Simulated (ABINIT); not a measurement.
# Zero-point renormalisation of the gap of KI by perturbation theory

Wanted: Fan–Migdal and Debye–Waller terms at the band edges of KI, and their convergence with the wavevector mesh.

Method: DFT LDA, scalar-relativistic, plane waves, PseudoDojo norm-conserving pseudopotentials, in ABINIT 10.8.3.

## Step 1: Set-up

It takes space group Pm-3m (No. 221, cubic). Conventional cell: a = 4.291 Å, b = 4.291 Å, c = 4.291 Å, α = 90.00°, β = 90.00°, γ = 90.00°. K has 8 I at 3.72 Å nearest. Nearest to I lie 8 K at 3.72 Å. Farther neighbours and most contacts between anions are not listed.

## Step 2: Relaxation

Gaps and masses hang on the geometry, which is therefore relaxed at this level first.

relax.abi reads:

```
# relaxation
ionmov 2
optcell 2
ecutsm 0.5
dilatmx 1.08
ntime 40
tolmxf 2.0d-06
tolvrs 1.0d-14
prtwf 0
prtden 0
chksymtnons 0

# basis, mesh and filling
ecut 36.0
ngkpt 4 4 4
nshiftk 1
shiftk 0.0 0.0 0.0
istwfk *1
occopt 1
nband 8
nstep 100
diemac 9.0
prtebands 0
prtgsr 0

# cell and atoms
acell 8.109186434 8.109186434 8.109186434
rprim 
    1.0 0.0 0.0
    0.0 1.0 0.0
    0.0 0.0 1.0
ntypat 2
znucl 19 53
natom 2
typat 1 2
xred 
    0.0 0.0 0.0
    0.5 0.5 0.5
pp_dirpath "./pseudo"
pseudos "K.upf, I.upf"
```

The run is started by

```
OMP_NUM_THREADS=1 mpirun -n 4 abinit relax.abi > relax.log
```

Numbers of over 12 decimals in the logs are rounded to 6 here.

The program printed:

```text
- input  file    -> relax.abi
- output file    -> relax.abo
- root for input  files -> relaxi
- root for output files -> relaxo

 Symmetries : space group Pm -3 m (#221); Bravais cP (primitive cubic)
================================================================================
 Values of the parameters that define the memory need of the present run
     intxc =       0    ionmov =       2      iscf =       7    lmnmax =       6
[...]
0.12500    0.18750    0.09375    0.01563
           xangst      0.0000000000E+00  0.0000000000E+00  0.0000000000E+00
[...]
xcart      0.0000000000E+00  0.0000000000E+00  0.0000000000E+00
                       3.9014375033E+00  3.9014375033E+00  3.9014375033E+00
             xred      0.0000000000E+00  0.0000000000E+00  0.0000000000E+00
                       5.0000000000E-01  5.0000000000E-01  5.0000000000E-01
            znucl       19.00000   53.00000

================================================================================
[key lines of the parts left out:]
pressure_GPa:   4.8810E-05
Total energy (etotal) [Ha]= -4.30422600306623E+01
```

Elapsed: 31 s, on 4 MPI ranks of Arm Neoverse V1, shared host; peak memory 0.09 GiB; 2.1 min of CPU time.

Step by step:

```csv
step,energy less that of the first step (eV),largest force (eV/Å),volume (Å³)
1,0.0000,0.0000,79.02
2,-0.0040,0.0000,78.62
3,-0.0465,0.0000,68.54
4,-0.0494,0.0000,70.76
5,-0.0495,0.0000,70.42
6,-0.0495,0.0000,70.40
```

```csv
"conventional cell, symmetrised",before,after,change
a (Å),4.291,4.129,-3.8 %
b (Å),4.291,4.129,-3.8 %
c (Å),4.291,4.129,-3.8 %
volume (Å³/atom),39.51,35.20,-10.9 %
```

Final coordinates:

```
K I
1.0
     4.12910    0.00000    0.00000
     0.00000    4.12910    0.00000
     0.00000    0.00000    4.12910
K I
1 1
Direct
  0.00000 0.00000 0.00000
  0.50000 0.50000 0.50000
```

This step gave:

- free energy: -1171.2396 eV
- volume per atom: 35.20 Å³
- pressure: 4.88e-5 GPa

The cell shrank by 10.9 % in volume.

## Step 3: Ground state

The ground state, with its potential written out for the Sternheimer part of the self-energy.

gs.abi reads:

```
# ground state
tolvrs 1.0d-16
prtden 1
prtwf 1

# basis, mesh and filling
ecut 36.0
ngkpt 4 4 4
nshiftk 1
shiftk 0.0 0.0 0.0
istwfk *1
occopt 1
nband 8
nstep 100
diemac 9.0
prtebands 0
prtgsr 0

# cell and atoms
acell 7.802875007 7.802875007 7.802875007
rprim 
    1.0 0.0 0.0
    0.0 1.0 0.0
    0.0 0.0 1.0
ntypat 2
znucl 19 53
natom 2
typat 1 2
xred 
    0.0 0.0 0.0
    0.5 0.5 0.5
pp_dirpath "./pseudo"
pseudos "K.upf, I.upf"

prtpot 1
```

The run is started by

```
OMP_NUM_THREADS=1 mpirun -n 4 abinit gs.abi > gs.log
```

The program printed:

```text
- input  file    -> gs.abi
- output file    -> gs.abo
- root for input  files -> gsi
- root for output files -> gso

 Symmetries : space group Pm -3 m (#221); Bravais cP (primitive cubic)
================================================================================
 Values of the parameters that define the memory need of the present run
     intxc =       0    ionmov =       0      iscf =       7    lmnmax =       6
     lnmax =       6     mgfft =      45  mpssoang =       3    mqgrid =    3001
[...]
0.12500    0.18750    0.09375    0.01563
           xangst      0.0000000000E+00  0.0000000000E+00  0.0000000000E+00
[...]
xcart      0.0000000000E+00  0.0000000000E+00  0.0000000000E+00
                       3.9014375035E+00  3.9014375035E+00  3.9014375035E+00
             xred      0.0000000000E+00  0.0000000000E+00  0.0000000000E+00
                       5.0000000000E-01  5.0000000000E-01  5.0000000000E-01
            znucl       19.00000   53.00000

================================================================================
[key lines of the parts left out:]
pressure_GPa:  -6.7501E-03
```

It took 7.3 s on 4 MPI ranks; peak memory 0.09 GiB.

This step gave:

```yaml
pressure: -0.006750 GPa
```

The run ends at a pressure of -0.01 GPa.

## Step 4: Linear response on the coarse mesh

Phonons and first-order potentials on the 4×4×4 mesh, with the field response for the long-range dipole terms.

dfpt.abi reads:

```
ndtset 11

# common to the responses
getwfk_filepath "gso_WFK"
nqpt 1
kptopt 3
rfphon 1
rfatpol 1 2
rfdir 1 1 1
tolvrs 1.0d-08
prtpot 1
prtwf 0
prepgkk 0

# d/dk
qpt1 0.0 0.0 0.0
kptopt1 2
rfphon1 0
rfelfd1 2
iscf1 -3
tolvrs1 0.0
tolwfr1 1.0d-18
prtwf1 1
prtpot1 0

# zone centre: displacements and field
qpt2 0.0 0.0 0.0
kptopt2 2
rfelfd2 3
getddk2 1

# the other wavevectors
qpt3 0.25 0.0 0.0
qpt4 0.5 0.0 0.0
qpt5 0.25 0.25 0.0
qpt6 0.5 0.25 0.0
qpt7 0.5 0.5 0.0
qpt8 0.25 0.25 0.25
qpt9 0.5 0.25 0.25
qpt10 0.5 0.5 0.25
qpt11 0.5 0.5 0.5
getwfq_filepath3 "gso_WFK"
getwfq_filepath4 "gso_WFK"
getwfq_filepath5 "gso_WFK"
getwfq_filepath6 "gso_WFK"
getwfq_filepath7 "gso_WFK"
getwfq_filepath8 "gso_WFK"
getwfq_filepath9 "gso_WFK"
getwfq_filepath10 "gso_WFK"
getwfq_filepath11 "gso_WFK"

# basis, mesh and filling
ecut 36.0
ngkpt 4 4 4
nshiftk 1
shiftk 0.0 0.0 0.0
istwfk *1
occopt 1
nband 8
nstep 100
diemac 9.0
prtebands 0
prtgsr 0

# cell and atoms
acell 7.802875007 7.802875007 7.802875007
rprim 
    1.0 0.0 0.0
    0.0 1.0 0.0
    0.0 0.0 1.0
ntypat 2
znucl 19 53
natom 2
typat 1 2
xred 
    0.0 0.0 0.0
    0.5 0.5 0.5
pp_dirpath "./pseudo"
pseudos "K.upf, I.upf"
```

The run is started by

```
OMP_NUM_THREADS=1 mpirun -n 4 abinit dfpt.abi > dfpt.log
```

The program printed:

```text
- input  file    -> dfpt.abi
- output file    -> dfpt.abo
- root for input  files -> dfpti
- root for output files -> dfpto

 DATASET    1 : space group Pm -3 m (#221); Bravais cP (primitive cubic)
================================================================================
 Values of the parameters that define the memory need for DATASET  1 (RF).
     intxc =       0      iscf =      -3    lmnmax =       6     lnmax =       6
     mgfft =      45  mpssoang =       3    mqgrid =    3001     natom =       2
[...]
[...]
                       outvars : Printing only first  50 k-points.
           xangst      0.0000000000E+00  0.0000000000E+00  0.0000000000E+00
[...]
xcart      0.0000000000E+00  0.0000000000E+00  0.0000000000E+00
                       3.9014375035E+00  3.9014375035E+00  3.9014375035E+00
             xred      0.0000000000E+00  0.0000000000E+00  0.0000000000E+00
                       5.0000000000E-01  5.0000000000E-01  5.0000000000E-01
            znucl       19.00000   53.00000

================================================================================
```

The job ended after 11 min (4 MPI ranks; peak memory 0.13 GiB; 42 min of CPU time).

ε∞:

```
3.86 0.00 0.00
0.00 3.86 0.00
0.00 0.00 3.86
```

The ε∞ is isotropic, 3.86.

## Step 5: Bands for the sum, k-mesh 4×4×4

The sum over wavevectors needs wavefunctions at k + q, with a few empty bands.

nscf4_18.abi reads:

```
# bands on the mesh of the sum
iscf -2
getden_filepath "gso_DEN"
tolwfr 1.0d-16
nbdbuf 4
prtwf 1

# basis, mesh and filling
ecut 36.0
ngkpt 4 4 4
nshiftk 1
shiftk 0.0 0.0 0.0
istwfk *1
occopt 1
nband 22
nstep 100
diemac 9.0
prtebands 0
prtgsr 0

# cell and atoms
acell 7.802875007 7.802875007 7.802875007
rprim 
    1.0 0.0 0.0
    0.0 1.0 0.0
    0.0 0.0 1.0
ntypat 2
znucl 19 53
natom 2
typat 1 2
xred 
    0.0 0.0 0.0
    0.5 0.5 0.5
pp_dirpath "./pseudo"
pseudos "K.upf, I.upf"
```

The run is started by

```
OMP_NUM_THREADS=1 mpirun -n 4 abinit nscf4_18.abi > nscf4_18.log
```

The program printed:

```text
- input  file    -> nscf4_18.abi
- output file    -> nscf4_18.abo
- root for input  files -> nscf4_18i
- root for output files -> nscf4_18o

 Symmetries : space group Pm -3 m (#221); Bravais cP (primitive cubic)
================================================================================
 Values of the parameters that define the memory need of the present run
     intxc =       0    ionmov =       0      iscf =      -2    lmnmax =       6
     lnmax =       6     mgfft =      45  mpssoang =       3    mqgrid =    3001
[...]
typat      1  2
              wtk        0.01563    0.09375    0.04688    0.18750    0.18750    0.04688
                         0.12500    0.18750    0.09375    0.01563
           xangst      0.0000000000E+00  0.0000000000E+00  0.0000000000E+00
[...]
xcart      0.0000000000E+00  0.0000000000E+00  0.0000000000E+00
                       3.9014375035E+00  3.9014375035E+00  3.9014375035E+00
             xred      0.0000000000E+00  0.0000000000E+00  0.0000000000E+00
                       5.0000000000E-01  5.0000000000E-01  5.0000000000E-01
            znucl       19.00000   53.00000

================================================================================
```

Wall time 13 s (4 MPI ranks); peak memory 0.08 GiB.

This step gave:

| Property | Result |
| --- | --- |
| gap on the mesh of this run | 3.292 eV |

## Step 6: Self-energy, k-mesh 4×4×4, fine mesh 4×4×4

The Fan–Migdal and Debye–Waller terms at the band edges. High empty bands enter by the Sternheimer equation, and the divergence of polar coupling at the zone centre is integrated analytically.

eph_q4.abi reads:

```
# electron-phonon self-energy
optdriver 7
eph_task 4
getddb_filepath "merged_DDB"
getdvdb_filepath "merged_DVDB"
getwfk_filepath "nscf4_18o_WFK"
getpot_filepath "gso_POT"
ddb_ngqpt 4 4 4
eph_ngqpt_fine 4 4 4
eph_stern 1
eph_intmeth 1
zcut 0.01 eV
tmesh 0.0 100.0 9
gw_qprange 0
symsigma 1
eph_frohl_ntheta 12
nfreqsp 241
freqspmax 2.4 eV
prtphdos 0
mixprec 1
boxcutmin 1.1
tolwfr 1.0d-14

# basis, mesh and filling
ecut 36.0
ngkpt 4 4 4
nshiftk 1
shiftk 0.0 0.0 0.0
istwfk *1
occopt 1
nband 18
nstep 100
diemac 9.0
prtebands 0
prtgsr 0

# cell and atoms
acell 7.802875007 7.802875007 7.802875007
rprim 
    1.0 0.0 0.0
    0.0 1.0 0.0
    0.0 0.0 1.0
ntypat 2
znucl 19 53
natom 2
typat 1 2
xred 
    0.0 0.0 0.0
    0.5 0.5 0.5
pp_dirpath "./pseudo"
pseudos "K.upf, I.upf"
```

mrgddb.in reads:

```
merged_DDB
merged
10
dfpto_DS2_DDB
dfpto_DS3_DDB
dfpto_DS4_DDB
dfpto_DS5_DDB
dfpto_DS6_DDB
dfpto_DS7_DDB
dfpto_DS8_DDB
dfpto_DS9_DDB
dfpto_DS10_DDB
dfpto_DS11_DDB
```

mrgdv.in reads:

```
merged_DVDB
merged
36
dfpto_DS2_POT1
dfpto_DS2_POT4
dfpto_DS3_POT1
dfpto_DS3_POT2
dfpto_DS3_POT4
dfpto_DS3_POT5
dfpto_DS4_POT1
dfpto_DS4_POT2
dfpto_DS4_POT4
dfpto_DS4_POT5
dfpto_DS5_POT1
dfpto_DS5_POT3
dfpto_DS5_POT4
dfpto_DS5_POT6
dfpto_DS6_POT1
dfpto_DS6_POT2
dfpto_DS6_POT3
dfpto_DS6_POT4
dfpto_DS6_POT5
dfpto_DS6_POT6
dfpto_DS7_POT1
dfpto_DS7_POT3
dfpto_DS7_POT4
dfpto_DS7_POT6
dfpto_DS8_POT1
dfpto_DS8_POT4
dfpto_DS9_POT1
dfpto_DS9_POT2
dfpto_DS9_POT4
dfpto_DS9_POT5
dfpto_DS10_POT1
dfpto_DS10_POT3
dfpto_DS10_POT4
dfpto_DS10_POT6
dfpto_DS11_POT1
dfpto_DS11_POT4
```

The run is started by

```
OMP_NUM_THREADS=1 mpirun -n 4 abinit eph_q4.abi > eph_q4.log
```

The program printed:

```text
- input  file    -> eph_q4.abi
- output file    -> eph_q4.abo
- root for input  files -> eph_q4i
- root for output files -> eph_q4o

 Symmetries : space group Pm -3 m (#221); Bravais cP (primitive cubic)
================================================================================
 Values of the parameters that define the memory need of the present run
     intxc =       0    ionmov =       0      iscf =       7    lmnmax =       6
     lnmax =       6     mgfft =      24  mpssoang =       3    mqgrid =    3001
[...]
tolwfr      1.00000000E-14
            tmesh      0.00000000E+00  1.00000000E+02  9.00000000E+00
            typat      1  2
           xangst      0.0000000000E+00  0.0000000000E+00  0.0000000000E+00
[...]
xcart      0.0000000000E+00  0.0000000000E+00  0.0000000000E+00
                       3.9014375035E+00  3.9014375035E+00  3.9014375035E+00
             xred      0.0000000000E+00  0.0000000000E+00  0.0000000000E+00
                       5.0000000000E-01  5.0000000000E-01  5.0000000000E-01
             zcut      3.67493222E-04 Hartree
            znucl       19.00000   53.00000

================================================================================
```

Run time: 7.2 s. Hardware: 4 MPI ranks; peak memory 0.09 GiB; 29 s of CPU time.

Bands 1 to 8 are filled; E_QP and Z are left blank where the level sits near a pole and the linearised equation fails. Self energy, by row:

```csv
T (K),k1,k2,k3,band,E_KS (eV),E_QP (eV),E_QP - E_KS (eV),Re Sigma(E_KS) (eV),Im Sigma(E_KS) (eV),Z,Fan-Migdal (eV),Debye-Waller (eV)
0,0.5,0.5,0,8,2.225,2.392,0.167,0.181,-0.001,0.925,0.013,0.167
0,0.5,0.5,0,9,5.75,5.589,-0.16,-0.163,0,0.984,-0.464,0.301
300,0.5,0.5,0,8,2.225,2.356,0.131,0.182,-0.004,0.721,-1.608,1.79
300,0.5,0.5,0,9,5.75,5.656,-0.094,-0.105,-0.001,0.896,-1.8,1.694
600,0.5,0.5,0,8,2.225,2.335,0.11,0.196,-0.008,0.564,-3.375,3.57
600,0.5,0.5,0,9,5.75,5.714,-0.036,-0.044,-0.002,0.812,-3.402,3.358
0,0,0,0,6,1.788,1.813,0.025,0.044,-0.1,0.566,-0.153,0.197
0,0,0,0,7,1.788,1.813,0.025,0.044,-0.1,0.566,-0.153,0.197
0,0,0,0,8,1.788,1.813,0.025,0.044,-0.1,0.566,-0.153,0.197
0,0,0,0,9,5.517,5.342,-0.175,-0.177,0,0.991,-0.496,0.319
300,0,0,0,6,1.788,-,-,-0.179,-0.231,-,-2.05,1.871
300,0,0,0,7,1.788,-,-,-0.179,-0.231,-,-2.05,1.871
300,0,0,0,8,1.788,-,-,-0.179,-0.231,-,-2.05,1.871
300,0,0,0,9,5.517,5.305,-0.211,-0.226,-0.001,0.935,-2.515,2.289
600,0,0,0,6,1.788,-,-,-0.478,-0.408,-,-4.207,3.729
600,0,0,0,7,1.788,-,-,-0.478,-0.408,-,-4.207,3.729
600,0,0,0,8,1.788,-,-,-0.478,-0.408,-,-4.207,3.729
600,0,0,0,9,5.517,5.266,-0.25,-0.285,-0.001,0.879,-4.835,4.55
```

Non-adiabatic Allen-Heine-Cardona theory, fixed cell. The shift of the fundamental gap, on the mass shell by temperature:

```csv
temperature (K),"shift of the fundamental gap, on the mass shell (meV)"
0,-358
100,-363
200,-385
300,-408
400,-432
500,-456
600,-481
700,-506
800,-530
```

## Step 7: Self-energy, k-mesh 8×8×8, fine mesh 8×8×8

A denser mesh for the sum, with the potentials interpolated from the coarse one.

eph_q8.abi, as its differences from eph_q4.abi of step 6:

```diff
@@ -5,6 +5,6 @@
 getdvdb_filepath "merged_DVDB"
-getwfk_filepath "nscf4_18o_WFK"
+getwfk_filepath "nscf8_18o_WFK"
 getpot_filepath "gso_POT"
 ddb_ngqpt 4 4 4
-eph_ngqpt_fine 4 4 4
+eph_ngqpt_fine 8 8 8
 eph_stern 1
@@ -25,3 +25,3 @@
 ecut 36.0
-ngkpt 4 4 4
+ngkpt 8 8 8
 nshiftk 1
```

The run is started by

```
OMP_NUM_THREADS=1 mpirun -n 4 abinit eph_q8.abi > eph_q8.log
```

The program printed:

```text
- input  file    -> eph_q8.abi
- output file    -> eph_q8.abo
- root for input  files -> eph_q8i
- root for output files -> eph_q8o

 Symmetries : space group Pm -3 m (#221); Bravais cP (primitive cubic)
================================================================================
 Values of the parameters that define the memory need of the present run
     intxc =       0    ionmov =       0      iscf =       7    lmnmax =       6
     lnmax =       6     mgfft =      24  mpssoang =       3    mqgrid =    3001
[...]
tolwfr      1.00000000E-14
            tmesh      0.00000000E+00  1.00000000E+02  9.00000000E+00
            typat      1  2
           xangst      0.0000000000E+00  0.0000000000E+00  0.0000000000E+00
[...]
xcart      0.0000000000E+00  0.0000000000E+00  0.0000000000E+00
                       3.9014375035E+00  3.9014375035E+00  3.9014375035E+00
             xred      0.0000000000E+00  0.0000000000E+00  0.0000000000E+00
                       5.0000000000E-01  5.0000000000E-01  5.0000000000E-01
             zcut      3.67493222E-04 Hartree
            znucl       19.00000   53.00000

================================================================================
```

Run time: 19 s. Hardware: 4 MPI ranks; peak memory 0.12 GiB.

Bands 1 to 8 are filled; E_QP and Z are left blank where the level sits near a pole and the linearised equation fails. Self energy, by row:

```csv
T (K),k1,k2,k3,band,E_KS (eV),E_QP (eV),E_QP - E_KS (eV),Re Sigma(E_KS) (eV),Im Sigma(E_KS) (eV),Z,Fan-Migdal (eV),Debye-Waller (eV)
0,0.5,0.5,0,8,2.225,2.315,0.091,0.109,-0.002,0.831,-0.059,0.168
0,0.5,0.5,0,9,5.75,5.667,-0.083,-0.086,0,0.967,-0.391,0.304
300,0.5,0.5,0,8,2.225,-,-,0.168,-0.011,-,-1.616,1.785
300,0.5,0.5,0,9,5.75,5.703,-0.046,-0.055,-0.002,0.848,-1.86,1.805
600,0.5,0.5,0,8,2.225,-,-,0.253,-0.023,-,-3.307,3.56
600,0.5,0.5,0,9,5.75,5.731,-0.019,-0.026,-0.004,0.737,-3.606,3.58
0,0,0,0,6,1.788,-,-,0.086,-0.094,-,-0.112,0.198
0,0,0,0,7,1.788,-,-,0.086,-0.094,-,-0.112,0.198
0,0,0,0,8,1.788,-,-,0.086,-0.094,-,-0.112,0.198
0,0,0,0,9,5.517,5.421,-0.095,-0.097,0,0.984,-0.419,0.322
300,0,0,0,6,1.788,1.869,0.081,0.092,-0.253,0.885,-1.792,1.884
300,0,0,0,7,1.788,1.869,0.081,0.092,-0.253,0.885,-1.792,1.884
300,0,0,0,8,1.788,1.869,0.081,0.092,-0.253,0.885,-1.792,1.884
300,0,0,0,9,5.517,5.371,-0.145,-0.159,-0.001,0.913,-2.527,2.368
600,0,0,0,6,1.788,-,-,0.084,-0.461,-,-3.669,3.754
600,0,0,0,7,1.788,-,-,0.084,-0.461,-,-3.669,3.754
600,0,0,0,8,1.788,-,-,0.084,-0.461,-,-3.669,3.754
600,0,0,0,9,5.517,5.32,-0.197,-0.234,-0.002,0.84,-4.941,4.707
```

Non-adiabatic Allen-Heine-Cardona theory, fixed cell. Table of shift of the fundamental gap, on the mass shell by temperature:

```csv
temperature (K),"shift of the fundamental gap, on the mass shell (meV)"
0,-206
100,-228
200,-276
300,-327
400,-380
500,-434
600,-487
700,-541
800,-595
```

On the mass shell the zero-point shift moves by +152 meV from the mesh before.

(Part 1 of 3 ends here.)

[Launcher and loader lines and one remark on files are left out of these logs.]

[Logs are printed without paths, hosts, clocks, repeated set-up lines and the standing remarks that a program may print on its own settings, such as how far it seeks lower states.]

[Hosts, paths, dates, database ids (printed as entryN), source tags and the programs' standing remarks are cut or masked in the printed files.]
